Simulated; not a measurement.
### NiHS2 (model structure) sheet: optical absorption

The cell holds 4 atoms: 1 Ni, 2 S and 1 H. Cell: a = 3.726 Å, b = 3.726 Å, c = 31.395 Å, α = 90.0°, β = 90.0°, γ = 54.0°. All O replaced by S in a single layer of NiHO2; then relaxed. Vacuum lies along c.

```xyz
4
Lattice="3.7254 0.0683 0.0000 2.1337 3.0546 0.0000 0.0000 0.0000 31.3948" Properties=species:S:1:pos:R:3
Ni    3.3494    1.7853    8.8620
S    -0.0025   -0.0013   10.3665
S     1.3765    0.7337    7.7640
H     1.0607    0.5654   10.9972
```

```yaml
method: DFT, PBE+U, plane-wave PAW, default files, scalar-relativistic, independent-particle optical response without local fields (and 2 further levels or steps)
program: unnamed code
settings_of_one_run: response mesh 20×20×1, line width 0.1 eV, carrier damping 0.1 eV, cutoff 420 eV, Fermi-Dirac occupations, smearing width 0.1 eV, geometry relaxed, collinear spin, starting moments 1 0 0 0 μB
cost: 3 runs, 15 min in all on 4 threads of Arm Neoverse V2, shared host (the runs of this entry)
notes: The run is spin-polarised, with a total moment of 1.00 μB a cell (absolute 1.58). Values taken over the cell’s volume include its vacuum. The program’s warnings: filled band counts differ across k points, optics band completion and optics on partly filled bands. Bands touch or overlap by little at this level, so the carriers are few and their weight hangs on smearing, mesh and functional. The Fermi-Dirac width of 0.1 eV acts as an electron temperature of 1200 K in the carriers’ term. The carriers’ damping of 0.1 eV is typed, not computed; it shapes the response at the lowest energies. The magnetic state comes from one start and need not be the lowest.
gap_on_the_path: 0 eV
strongest_absorbance_peak: 7.46 eV
peak_absorbance: 14.9 %
```

At this level (PBE+U, independent particles) the NiHS2 sheet is metallic or nearly so and absorbs 2.7 % of green light at normal incidence (E ∥ x). In the base run the highest peak of the absorbance, the carriers’ rise at the lowest energies apart, is 14.9 % of normally incident light, at 7.46 eV (E ∥ x, up to 10 eV).

[Logs are printed without paths, hosts, clocks, repeated set-up lines and the standing remarks that a program may print on its own settings, such as how far it seeks lower states.]

[Hosts, paths, dates, database ids (printed as entryN), source tags and the programs' standing remarks are cut or masked in the printed files.]
